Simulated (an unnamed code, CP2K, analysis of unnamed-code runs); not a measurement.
**V_Br (site 1) in SrBr2 (Pnma): how far do the levels depend on the basis and the functional? (CP2K)**

We place the charge-transition levels of V_Br (site 1) in SrBr2 (Pnma) with atom-centred orbitals, then repeat the energies at other levels of method to see what holds. Model: a cell of 72 host atoms with 1 Br taken out.

Calculated with CP2K 2026.2; CP2K Gaussian and plane waves DFT, PBEsol, SR-DZVP basis, GTH potentials; charged supercells in a uniform background, point-charge correction with alignment at far sites.

Most raw output is cut from this account.

## Step 1: Set-up

The cell holds 71 atoms: 24 Sr and 47 Br. Cell: a = 11.228 Å, b = 14.057 Å, c = 15.403 Å, α = 90.0°, β = 90.0°, γ = 90.0°. It derives from SrBr2 (space group Pnma). Nearest the centre at fractional (0.619, 0.417, 0.443): Sr28 at 3.06 Å, Sr4 at 3.06 Å, Sr36 at 3.08 Å, Br34 at 3.83 Å, Br11 at 3.84 Å, Br30 at 3.85 Å, Br41 at 3.86 Å, Br47 at 3.97 Å.

Coordinates:

```xyz
71
Lattice="11.2284 0.0000 0.0000 0.0000 14.0567 0.0000 0.0000 0.0000 15.4034" Properties=species:S:1:pos:R:3 pbc="T T T"
Sr    9.3289    1.1693    1.0868
Sr    1.8993    3.5181    6.6059
Sr    3.7174    1.1765    2.7585
Sr    7.5150    3.5089    4.9453
Br    4.3825    3.5215    4.7267
Br    6.8483    1.1725    2.9778
Br    1.3453    1.1776    4.7198
Br    1.2344    1.1759    0.8712
Br    6.9540    1.1706    6.8341
Br    9.8790    3.5100    2.9803
Br    9.9977    3.5098    6.8244
Br    4.2703    3.5193    0.8684
Sr    9.3274    1.1724    8.7943
Sr    1.9016    3.5198   14.3123
Sr    3.7126    1.1670   10.4640
Sr    7.5173    3.5178   12.6465
Br    4.3847    3.5095   12.4218
Br    6.8462    1.1754   10.6803
Br    1.3421    1.1719   12.4251
Br    1.2344    1.1732    8.5753
Br    6.9617    1.1701   14.5302
Br    9.8782    3.5152   10.6795
Br    9.9985    3.5165   14.5290
Br    4.2693    3.5081    8.5668
Sr    9.3284    5.8572    1.0914
Sr    1.9036    8.1968    6.6116
Sr    3.7166    5.8572    2.7610
Sr    7.5158    8.1950    4.9428
Br    4.3845    8.1956    4.7280
Br    6.8479    5.8502    2.9816
Br    1.3406    5.8607    4.7182
Br    1.2299    5.8637    0.8779
Br    9.8840    8.1968    2.9805
Br    9.9973    8.1891    6.8280
Br    4.2749    8.1995    0.8726
Sr    9.3254    5.8538    8.7922
Sr    1.9038    8.2035   14.3126
Sr    3.7186    5.8480   10.4561
Sr    7.5088    8.2049   12.6487
Br    4.3809    8.1986   12.4223
Br    6.8464    5.8561   10.6859
Br    1.3526    5.8595   12.4231
Br    1.2329    5.8566    8.5763
Br    6.9566    5.8619   14.5346
Br    9.8698    8.1992   10.6800
Br    9.9962    8.2016   14.5246
Br    4.2701    8.1959    8.5726
Sr    9.3267   10.5390    1.0940
Sr    1.9020   12.8922    6.6069
Sr    3.7145   10.5394    2.7627
Sr    7.5156   12.8871    4.9478
Br    4.3799   12.8911    4.7226
Br    6.8473   10.5440    2.9825
Br    1.3507   10.5421    4.7291
Br    1.2330   10.5414    0.8760
Br    6.9648   10.5421    6.8322
Br    9.8796   12.8846    2.9785
Br    9.9975   12.8915    6.8271
Br    4.2618   12.8855    0.8770
Sr    9.3307   10.5433    8.7904
Sr    1.8988   12.8848   14.3108
Sr    3.7120   10.5394   10.4538
Sr    7.5121   12.8833   12.6404
Br    4.3804   12.8765   12.4265
Br    6.8429   10.5421   10.6761
Br    1.3446   10.5416   12.4241
Br    1.2318   10.5433    8.5709
Br    6.9568   10.5483   14.5356
Br    9.8847   12.8872   10.6788
Br    9.9947   12.8799   14.5295
Br    4.2710   12.8879    8.5700
```

The host's dielectric constants go in as inputs: (3.26, 3.26, 3.29) for the electrons alone, (6.43, 6.55, 6.35) with the ions, computed on the host (DFPT, PBEsol (unnamed code)).

The cell's shortest repeat is 11.2 Å.

The lattice comes from a plane-wave relaxation (unnamed code, PBEsol).

## Step 2: Is the host at rest in this supercell?

The defect-free supercell is relaxed from atoms displaced by 0.05 Å at random. If the crystal tilts or distorts on its own, that energy would otherwise be counted to the defect.

cell.inp reads:

```
&GLOBAL
  PROJECT cell
  RUN_TYPE GEO_OPT
  PRINT_LEVEL LOW
&END GLOBAL
&FORCE_EVAL
  METHOD QS
  &DFT
    BASIS_SET_FILE_NAME BASIS_MOLOPT
    POTENTIAL_FILE_NAME GTH_POTENTIALS
    &MGRID
      CUTOFF 500
      REL_CUTOFF 45
      NGRIDS 5
    &END MGRID
    &QS
      METHOD GPW
      EPS_DEFAULT 1.0E-10
      EXTRAPOLATION USE_PREV_P
    &END QS
    &SCF
      SCF_GUESS ATOMIC
      EPS_SCF 1.0E-5
      MAX_SCF 150
      ADDED_MOS 16
      CHOLESKY OFF
      EPS_EIGVAL 1.0E-7
      &DIAGONALIZATION ON
        ALGORITHM STANDARD
      &END DIAGONALIZATION
      &MIXING ON
        METHOD BROYDEN_MIXING
        ALPHA 0.4
        BETA 1.5
        NBUFFER 8
      &END MIXING
      &SMEAR ON
        METHOD FERMI_DIRAC
        ELECTRONIC_TEMPERATURE [K] 116.045
      &END SMEAR
    &END SCF
    &XC
      &XC_FUNCTIONAL
        &GGA_X_PBE_SOL
        &END GGA_X_PBE_SOL
        &GGA_C_PBE_SOL
        &END GGA_C_PBE_SOL
      &END XC_FUNCTIONAL
    &END XC
    &PRINT
      &KPOINTS ON
      &END KPOINTS
      &MULLIKEN ON
        &EACH
          QS_SCF 0
          GEO_OPT 0
          CELL_OPT 0
          MD 0
        &END EACH
        ADD_LAST NUMERIC
      &END MULLIKEN
      &MO ON
        ENERGIES T
        OCCUPATION_NUMBERS T
        &EACH
          QS_SCF 0
          GEO_OPT 0
          CELL_OPT 0
          MD 0
        &END EACH
        ADD_LAST NUMERIC
      &END MO
    &END PRINT
  &END DFT
  &SUBSYS
    &CELL
      A 11.2283680975 0.0000000000 0.0000000000
      B 0.0000000000 14.0566884217 0.0000000000
      C 0.0000000000 0.0000000000 15.4033791840
      PERIODIC XYZ
    &END CELL
    &COORD
      Sr  9.3663490852 1.2028626607 1.0781940385
      Sr  1.8972450163 3.4819927265 6.6892854890
      Sr  3.7167147920 1.1882187288 2.8474117244
      Sr  7.4964822125 3.5605092348 4.9182527514
[... 62 atom lines left out ...]
      Br  1.4243173514 10.5459654979 12.4312878935
      Br  1.2008553234 10.5176921857 8.6397454454
      Br  7.0450797523 10.5119638932 14.5073858528
      Br  9.8054697200 12.8749688939 10.6733880714
      Br  9.9609999052 12.9110970225 14.5184131390
      Br  4.1789506360 12.9092383687 8.5960012521
    &END COORD
    &KIND Sr
      BASIS_SET DZVP-MOLOPT-SR-GTH-q10
      POTENTIAL GTH-PBE-q10
    &END KIND
    &KIND Br
      BASIS_SET DZVP-MOLOPT-SR-GTH-q7
      POTENTIAL GTH-PBE-q7
    &END KIND
    &PRINT
      &ATOMIC_COORDINATES ON
      &END ATOMIC_COORDINATES
      &CELL ON
      &END CELL
    &END PRINT
  &END SUBSYS
  &PRINT
    &FORCES ON
    &END FORCES
  &END PRINT
&END FORCE_EVAL
&MOTION
  &GEO_OPT
    OPTIMIZER BFGS
    MAX_ITER 80
    MAX_FORCE [eV*angstrom^-1] 0.02
    RMS_FORCE [eV*angstrom^-1] 0.02
    MAX_DR 5.0E-2
    RMS_DR 3.0E-2
  &END GEO_OPT
  &PRINT
    &TRAJECTORY ON
    &END TRAJECTORY
    &CELL ON
    &END CELL
    &FORCES ON
    &END FORCES
    &RESTART OFF
    &END RESTART
    &RESTART_HISTORY OFF
    &END RESTART_HISTORY
  &END PRINT
&END MOTION
```

On the command line:

```sh
OMP_NUM_THREADS=1 mpirun -n 4 cp2k.psmp -i cell.inp -o cell.out
```

Elapsed: 4.9 min, on 4 MPI ranks of Arm Neoverse V2, shared host; peak memory 5.9 GiB.

After 12 steps the atoms stand at most 0.08 Å from their symmetric sites, a small shift, and the defects are built on the relaxed positions.

## Step 3: Band edges

Levels are counted from the valence top, which comes from the defect-free supercell, zone centre alone; the energy of the host comes from the defect-free supercell at the defects' own k-points, so that the host's part of the sampling error cancels.

cell.inp reads:

```
&GLOBAL
  PROJECT cell
  RUN_TYPE ENERGY_FORCE
  PRINT_LEVEL LOW
&END GLOBAL
&FORCE_EVAL
  METHOD QS
  &DFT
    BASIS_SET_FILE_NAME BASIS_MOLOPT
    POTENTIAL_FILE_NAME GTH_POTENTIALS
    &MGRID
      CUTOFF 500
      REL_CUTOFF 45
      NGRIDS 5
    &END MGRID
    &QS
      METHOD GPW
      EPS_DEFAULT 1.0E-10
    &END QS
    &SCF
      SCF_GUESS ATOMIC
      EPS_SCF 1.0E-6
      MAX_SCF 150
      ADDED_MOS 16
      CHOLESKY OFF
      EPS_EIGVAL 1.0E-7
      &DIAGONALIZATION ON
        ALGORITHM STANDARD
      &END DIAGONALIZATION
      &MIXING ON
        METHOD BROYDEN_MIXING
        ALPHA 0.4
        BETA 1.5
        NBUFFER 8
      &END MIXING
      &SMEAR ON
        METHOD FERMI_DIRAC
        ELECTRONIC_TEMPERATURE [K] 116.045
      &END SMEAR
    &END SCF
    &XC
      &XC_FUNCTIONAL
        &GGA_X_PBE_SOL
        &END GGA_X_PBE_SOL
        &GGA_C_PBE_SOL
        &END GGA_C_PBE_SOL
      &END XC_FUNCTIONAL
    &END XC
    &PRINT
      &KPOINTS ON
      &END KPOINTS
      &MULLIKEN ON
        &EACH
          QS_SCF 0
          GEO_OPT 0
          CELL_OPT 0
          MD 0
        &END EACH
        ADD_LAST NUMERIC
      &END MULLIKEN
      &MO ON
        ENERGIES T
        OCCUPATION_NUMBERS T
        &EACH
          QS_SCF 0
          GEO_OPT 0
          CELL_OPT 0
          MD 0
        &END EACH
        ADD_LAST NUMERIC
      &END MO
      &E_DENSITY_CUBE ON
        STRIDE 2 2 2
        &EACH
          QS_SCF 0
          GEO_OPT 0
          CELL_OPT 0
          MD 0
        &END EACH
        ADD_LAST NUMERIC
      &END E_DENSITY_CUBE
      &V_HARTREE_CUBE ON
        STRIDE 2 2 2
        &EACH
          QS_SCF 0
          GEO_OPT 0
          CELL_OPT 0
          MD 0
        &END EACH
        ADD_LAST NUMERIC
      &END V_HARTREE_CUBE
    &END PRINT
  &END DFT
  &SUBSYS
    &CELL
      A 11.2283680975 0.0000000000 0.0000000000
      B 0.0000000000 14.0566884217 0.0000000000
      C 0.0000000000 0.0000000000 15.4033791840
      PERIODIC XYZ
    &END CELL
    &COORD
      Sr  9.3289355904 1.1693178081 1.0867880503
      Sr  1.8993345904 3.5180918081 6.6059360503
      Sr  3.7174485904 1.1765158081 2.7585300503
      Sr  7.5149805904 3.5088778081 4.9453310503
[... 62 atom lines left out ...]
      Br  1.3446245904 10.5416378081 12.4241410503
      Br  1.2317555904 10.5433218081 8.5708520503
      Br  6.9567585904 10.5483198081 14.5355530503
      Br  9.8846845904 12.8872478081 10.6788450503
      Br  9.9947275904 12.8799348081 14.5294520503
      Br  4.2709815904 12.8879038081 8.5700300503
    &END COORD
    &KIND Sr
      BASIS_SET DZVP-MOLOPT-SR-GTH-q10
      POTENTIAL GTH-PBE-q10
    &END KIND
    &KIND Br
      BASIS_SET DZVP-MOLOPT-SR-GTH-q7
      POTENTIAL GTH-PBE-q7
    &END KIND
    &PRINT
      &ATOMIC_COORDINATES ON
      &END ATOMIC_COORDINATES
      &CELL ON
      &END CELL
    &END PRINT
  &END SUBSYS
  &PRINT
    &FORCES ON
    &END FORCES
  &END PRINT
&END FORCE_EVAL
```

On the command line:

```sh
OMP_NUM_THREADS=1 cp2k.psmp -i cell.inp -o cell.out
```

It took 3 min on 1 thread; peak memory 4.3 GiB.

The gap at this level is 4.32 eV.

## Step 4: Relaxing each charge state

Each state starts from the atoms near the defect displaced at random, so that no symmetry of the ideal site is imposed. An odd electron count needs spin polarisation, and the total moment is held fixed to keep the state apart from its neighbours in spin. Charge 0 is shown in full.

defect.inp reads:

```
&GLOBAL
  PROJECT defect
  RUN_TYPE GEO_OPT
  PRINT_LEVEL LOW
&END GLOBAL
&FORCE_EVAL
  METHOD QS
  &DFT
    BASIS_SET_FILE_NAME BASIS_MOLOPT
    POTENTIAL_FILE_NAME GTH_POTENTIALS
    UKS T
    MULTIPLICITY 2
    &MGRID
      CUTOFF 500
      REL_CUTOFF 45
      NGRIDS 5
    &END MGRID
    &QS
      METHOD GPW
      EPS_DEFAULT 1.0E-10
      EXTRAPOLATION USE_PREV_P
    &END QS
    &SCF
      SCF_GUESS ATOMIC
      EPS_SCF 1.0E-5
      MAX_SCF 150
      ADDED_MOS 16 16
      CHOLESKY OFF
      EPS_EIGVAL 1.0E-7
      &DIAGONALIZATION ON
        ALGORITHM STANDARD
      &END DIAGONALIZATION
      &MIXING ON
        METHOD BROYDEN_MIXING
        ALPHA 0.2
        BETA 1.5
        NBUFFER 8
      &END MIXING
      &SMEAR ON
        METHOD FERMI_DIRAC
        ELECTRONIC_TEMPERATURE [K] 116.045
        FIXED_MAGNETIC_MOMENT 1
      &END SMEAR
    &END SCF
    &XC
      &XC_FUNCTIONAL
        &GGA_X_PBE_SOL
        &END GGA_X_PBE_SOL
        &GGA_C_PBE_SOL
        &END GGA_C_PBE_SOL
      &END XC_FUNCTIONAL
    &END XC
    &PRINT
      &KPOINTS ON
      &END KPOINTS
      &MULLIKEN ON
        &EACH
          QS_SCF 0
          GEO_OPT 0
          CELL_OPT 0
          MD 0
        &END EACH
        ADD_LAST NUMERIC
      &END MULLIKEN
      &MO ON
        ENERGIES T
        OCCUPATION_NUMBERS T
        &EACH
          QS_SCF 0
          GEO_OPT 0
          CELL_OPT 0
          MD 0
        &END EACH
        ADD_LAST NUMERIC
      &END MO
      &E_DENSITY_CUBE ON
        STRIDE 2 2 2
        &EACH
          QS_SCF 0
          GEO_OPT 0
          CELL_OPT 0
          MD 0
        &END EACH
        ADD_LAST NUMERIC
      &END E_DENSITY_CUBE
      &V_HARTREE_CUBE ON
        STRIDE 2 2 2
        &EACH
          QS_SCF 0
          GEO_OPT 0
          CELL_OPT 0
          MD 0
        &END EACH
        ADD_LAST NUMERIC
      &END V_HARTREE_CUBE
    &END PRINT
  &END DFT
  &SUBSYS
    &CELL
      A 11.2283680975 0.0000000000 0.0000000000
      B 0.0000000000 14.0566884217 0.0000000000
      C 0.0000000000 0.0000000000 15.4033791840
      PERIODIC XYZ
    &END CELL
    &COORD
      Sr  9.3289355904 1.1693178081 1.0867880503
      Sr  1.8993345904 3.5180918081 6.6059360503
      Sr  3.7174485904 1.1765158081 2.7585300503
      Sr  7.4990579640 3.5329348358 4.9371012640
      Br  4.4016462084 3.5438033528 4.7324130063
      Br  6.8482935904 1.1724558081 2.9778080503
      Br  1.3452685904 1.1776328081 4.7197900503
      Br  1.2343615904 1.1759348081 0.8711600503
      Br  6.9540065904 1.1705738081 6.8340750503
      Br  9.8789725904 3.5100428081 2.9802510503
      Br  9.9925415488 3.4811472221 6.8171330230
      Br  4.2702805904 3.5193088081 0.8683750503
      Sr  9.3273635904 1.1724318081 8.7943330503
      Sr  1.9015505904 3.5198278081 14.3123410503
      Sr  3.7125615904 1.1670418081 10.4639690503
      Sr  7.5173145904 3.5177678081 12.6464670503
      Br  4.3846895904 3.5095058081 12.4217940503
      Br  6.8461975904 1.1754018081 10.6802590503
      Br  1.3420805904 1.1718898081 12.4251200503
      Br  1.2344455904 1.1731688081 8.5752710503
      Br  6.9616735904 1.1700508081 14.5301940503
      Br  9.8781805904 3.5151918081 10.6795400503
      Br  9.9984675904 3.5165438081 14.5289880503
      Br  4.2422447076 3.5027970610 8.5549791269
      Sr  9.3284365904 5.8571608081 1.0914450503
      Sr  1.9035925904 8.1968268081 6.6116340503
      Sr  3.7166265904 5.8571558081 2.7610330503
      Sr  7.5064599056 8.2224507497 4.9349980552
      Br  4.3559052905 8.2045110441 4.7272797240
      Br  6.8722057804 5.8673836249 2.9779352100
      Br  1.3406455904 5.8606638081 4.7181910503
      Br  1.2298555904 5.8637008081 0.8778680503
      Br  9.8839845904 8.1968488081 2.9804750503
      Br  9.9720964159 8.1867802373 6.8118464422
      Br  4.2748535904 8.1994788081 0.8725520503
      Sr  9.3482580736 5.8475163827 8.8106787979
      Sr  1.9038215904 8.2035298081 14.3126270503
      Sr  3.7185545904 5.8479838081 10.4561370503
      Sr  7.5087955904 8.2048528081 12.6487190503
      Br  4.3808655904 8.1985638081 12.4222520503
      Br  6.8329629524 5.8444292593 10.7100366511
      Br  1.3525615904 5.8595478081 12.4231420503
      Br  1.2328795904 5.8566248081 8.5763480503
      Br  6.9566415904 5.8618798081 14.5346280503
      Br  9.8698275904 8.1991848081 10.6800390503
      Br  9.9962235904 8.2015638081 14.5246020503
      Br  4.2795764335 8.2243053480 8.5710009366
      Sr  9.3267225904 10.5389978081 1.0940000503
      Sr  1.9020475904 12.8921908081 6.6069290503
      Sr  3.7144935904 10.5394188081 2.7627090503
      Sr  7.5155555904 12.8870908081 4.9477930503
      Br  4.3799105904 12.8910648081 4.7225760503
      Br  6.8473055904 10.5440078081 2.9825320503
      Br  1.3507315904 10.5421318081 4.7290730503
      Br  1.2329575904 10.5414188081 0.8760210503
      Br  6.9648135904 10.5421018081 6.8322410503
      Br  9.8796295904 12.8846468081 2.9784670503
      Br  9.9975455904 12.8914998081 6.8271150503
      Br  4.2618125904 12.8855458081 0.8769920503
      Sr  9.3307255904 10.5432798081 8.7904400503
      Sr  1.8988385904 12.8847938081 14.3107650503
      Sr  3.7120225904 10.5393608081 10.4537980503
      Sr  7.5120825904 12.8833478081 12.6404310503
      Br  4.3803915904 12.8764648081 12.4264870503
      Br  6.8429375904 10.5421218081 10.6760950503
      Br  1.3446245904 10.5416378081 12.4241410503
      Br  1.2317555904 10.5433218081 8.5708520503
      Br  6.9567585904 10.5483198081 14.5355530503
      Br  9.8846845904 12.8872478081 10.6788450503
      Br  9.9947275904 12.8799348081 14.5294520503
      Br  4.2709815904 12.8879038081 8.5700300503
    &END COORD
    &KIND Sr
      BASIS_SET DZVP-MOLOPT-SR-GTH-q10
      POTENTIAL GTH-PBE-q10
    &END KIND
    &KIND Br
      BASIS_SET DZVP-MOLOPT-SR-GTH-q7
      POTENTIAL GTH-PBE-q7
    &END KIND
    &PRINT
      &ATOMIC_COORDINATES ON
      &END ATOMIC_COORDINATES
      &CELL ON
      &END CELL
    &END PRINT
  &END SUBSYS
  &PRINT
    &FORCES ON
    &END FORCES
  &END PRINT
&END FORCE_EVAL
&MOTION
  &GEO_OPT
    OPTIMIZER BFGS
    MAX_ITER 80
    MAX_FORCE [eV*angstrom^-1] 0.03
    RMS_FORCE [eV*angstrom^-1] 0.03
    MAX_DR 5.0E-2
    RMS_DR 3.0E-2
  &END GEO_OPT
  &PRINT
    &TRAJECTORY ON
    &END TRAJECTORY
    &CELL ON
    &END CELL
    &FORCES ON
    &END FORCES
    &RESTART OFF
    &END RESTART
    &RESTART_HISTORY OFF
    &END RESTART_HISTORY
  &END PRINT
&END MOTION
```

On the command line:

```sh
OMP_NUM_THREADS=1 cp2k.psmp -i defect.inp -o defect.out
```

Wall time 21 min (1 thread); peak memory 7 GiB.

The steps and moves of this run count from the displaced start.

Step by step:

| step | energy less that of the first step (eV) |
| --- | --- |
| 0 | 0.0000 |
| 1 | -0.0212 |
| 2 | -0.0332 |
| 3 | -0.0361 |

The atoms that moved most (Å):

```
atom      dx      dy      dz  length
Br41   0.016   0.009  -0.064   0.067
Sr28   0.007  -0.050   0.020   0.055
Sr36  -0.025   0.003  -0.038   0.046
Br30  -0.041   0.000   0.007   0.042
Br47   0.004  -0.036  -0.011   0.038
 Sr4   0.022   0.019   0.024   0.037
Br24   0.031   0.019   0.007   0.037
Br29   0.032  -0.015   0.005   0.036
```

Neighbours of the ideal centre at the end:

```csv
atom,distance (Å)
Sr4,3.020
Sr28,3.033
Sr36,3.062
Br41,3.816
Br34,3.823
Br11,3.834
Br30,3.848
Br47,3.946
Br24,3.954
```

Energies on the run's own zero. States near gap, by row:

```csv
spin,k,band,energy (eV),filled by count
up,0,281,1.383,1
up,0,282,1.405,1
up,0,283,1.426,1
up,0,284,1.528,1
up,0,285,4.952,1
up,0,286,6.074,0
up,0,287,6.638,0
up,0,288,6.718,0
up,0,289,6.781,0
down,0,280,1.375,1
down,0,281,1.384,1
down,0,282,1.406,1
down,0,283,1.427,1
down,0,284,1.53,1
down,0,285,5.565,0
down,0,286,6.325,0
down,0,287,6.747,0
down,0,288,6.781,0
```

The states that were run, at the zone centre alone, on 1 thread of Arm Neoverse V2, shared host:

```
charge  moment (μB)    outcome  structures computed  largest displacement of a host atom from its site (Å)  lowest empty less highest filled level (eV)    time
    −1            0  converged                   10                                                   0.26                                         0.87  16 min
     0            1  converged                    4                                                   0.05                                         0.61  21 min
    +1            0  converged                   14                                                   0.64                                         4.14  23 min
```

Against the host's sites the lattice moves most at charge +1 (0.64 Å); the smallest move among the states is 0.05 Å.

(Continued in part 2 of 2.)

[Logs are printed without paths, hosts, clocks, repeated set-up lines and the standing remarks that a program may print on its own settings, such as how far it seeks lower states.]

[Hosts, paths, dates, database ids (printed as entryN), source tags and the programs' standing remarks are cut or masked in the printed files.]

[For some hosts the program warned that the k-mesh of the response run may be too coarse for force constants and the static dielectric constant; such warnings are not shown here.]

[Charge tables in the logs are Mulliken or Hirshfeld populations, whose sizes and signs can differ; where basis functions stand at a vacancy, SIESTA counts their charge against the missing atom's valence.]

[In relaxation paths of CP2K, step 0 can be the structure after the first move, since the trajectory file begins there, and the last row can be the final structure solved once more.]
